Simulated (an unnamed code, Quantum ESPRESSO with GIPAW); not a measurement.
# BaYF5: which site gives which 19F line?

The values are calculated: DFT, PBEsol, plane-wave PAW (pslibrary 1.0.0 recipes), scalar-relativistic, GIPAW shieldings (Quantum ESPRESSO with GIPAW, a patched development version). Reference lines, from the same functional and files: 19F: δ = (90.6 − σ) / 1.258, zero at CFCl3, fitted to 14 measured values, from BaF2, BaLiF3, CdF2, InF3, K3YF6, KF, LiF, MgF2 and NaF and others, with a scatter of 7.1 ppm r.m.s. (CaF2, LaF3 and ScF3 fall off this line, as semilocal functionals put their cations' empty d or f shells too low, and are left out), on σ without the shape term. Kinds of site that fitted badly were split off after the misses were seen, so the scatter is that of the points kept. Spans are on the shift scale.

```
Ba Y F
1.0
     3.90674    0.00000    0.00000
     0.00000    3.90674    0.00000
     0.00000    0.00000    6.76398
Ba Y F
1 1 5
Cartesian
  1.9534 1.9534 3.3820
  0.0000 0.0000 0.0000
  0.0000 0.0000 3.3820
  0.0000 1.9534 1.2429
  0.0000 1.9534 5.5211
  1.9534 0.0000 1.2429
  1.9534 0.0000 5.5211
```

The cell is a computed entry of the Materials Project; it need not be the form that is stable at ambient conditions. The coordinates shown are those after relaxation (atoms relaxed).

The F sites:

| site | atom no. | atoms in cell | site symmetry | surroundings | bonds (Å) |
| --- | --- | --- | --- | --- | --- |
| F(1) | 3 | 1 | 4/mmm | bound to Ba4 | 2.762 |
| F(2) | 4 | 4 | 2mm | bound to Y2Ba2 | 2.32 to 2.90 |

The lines, in order of position:

| line | δ_iso (ppm) | relative area | span (ppm) | skew |
| --- | --- | --- | --- | --- |
| A | -37.9 | 1 | 138.9 | -1.00 |
| B | -47.7 | 4 | 58.4 | 0.04 |

Simulated spectrum: 19F MAS at 30 kHz, 18.8 T (753.5 MHz), lines broadened by 2 ppm; rigid lattice, with dipolar and J couplings left out. Its lines over 1.5 % of the strongest:

| δ (ppm) | area |
| --- | --- |
| 41.7 | 0.02 |
| 1.9 | 0.04 |
| -7.9 | 0.05 |
| -37.9 | 0.13 |
| -47.7 | 1.00 |
| -77.8 | 0.08 |
| -87.5 | 0.05 |

Assign each line to a crystallographic site.

The calculated assignment is A is F(1) (bound to Ba4); B is F(2) (bound to Y2Ba2). The areas settle A and B, whose multiplicities are unique. F(1) lies on an axis of order three or more, which demands an axial or isotropic tensor.

Wall times in the study that this comes from, which may hold more runs than are used here (PBEsol, BaYF5, 7 atoms, k-mesh 4×4×2, cutoff 55 Ry), all on 4 MPI ranks of Arm Neoverse V2, shared host:

| program | run | wall time |
| --- | --- | --- |
| Quantum ESPRESSO's pw.x | SCF | 13 s |
| Quantum ESPRESSO's gipaw.x | NMR shieldings | 43 s |

Each time is that of one step. Some steps read the files of earlier runs, which need not all be listed here.

[Banner, clock, file and message-heading lines were taken out of the pw.x and gipaw.x logs.]

[Logs are printed without paths, hosts, clocks, repeated set-up lines and the standing remarks that a program may print on its own settings, such as how far it seeks lower states.]

[Hosts, paths, dates, database ids (printed as entryN), source tags and the programs' standing remarks are cut or masked in the printed files.]

[This study's Quantum ESPRESSO runs used a patched development version (8.0dev).]
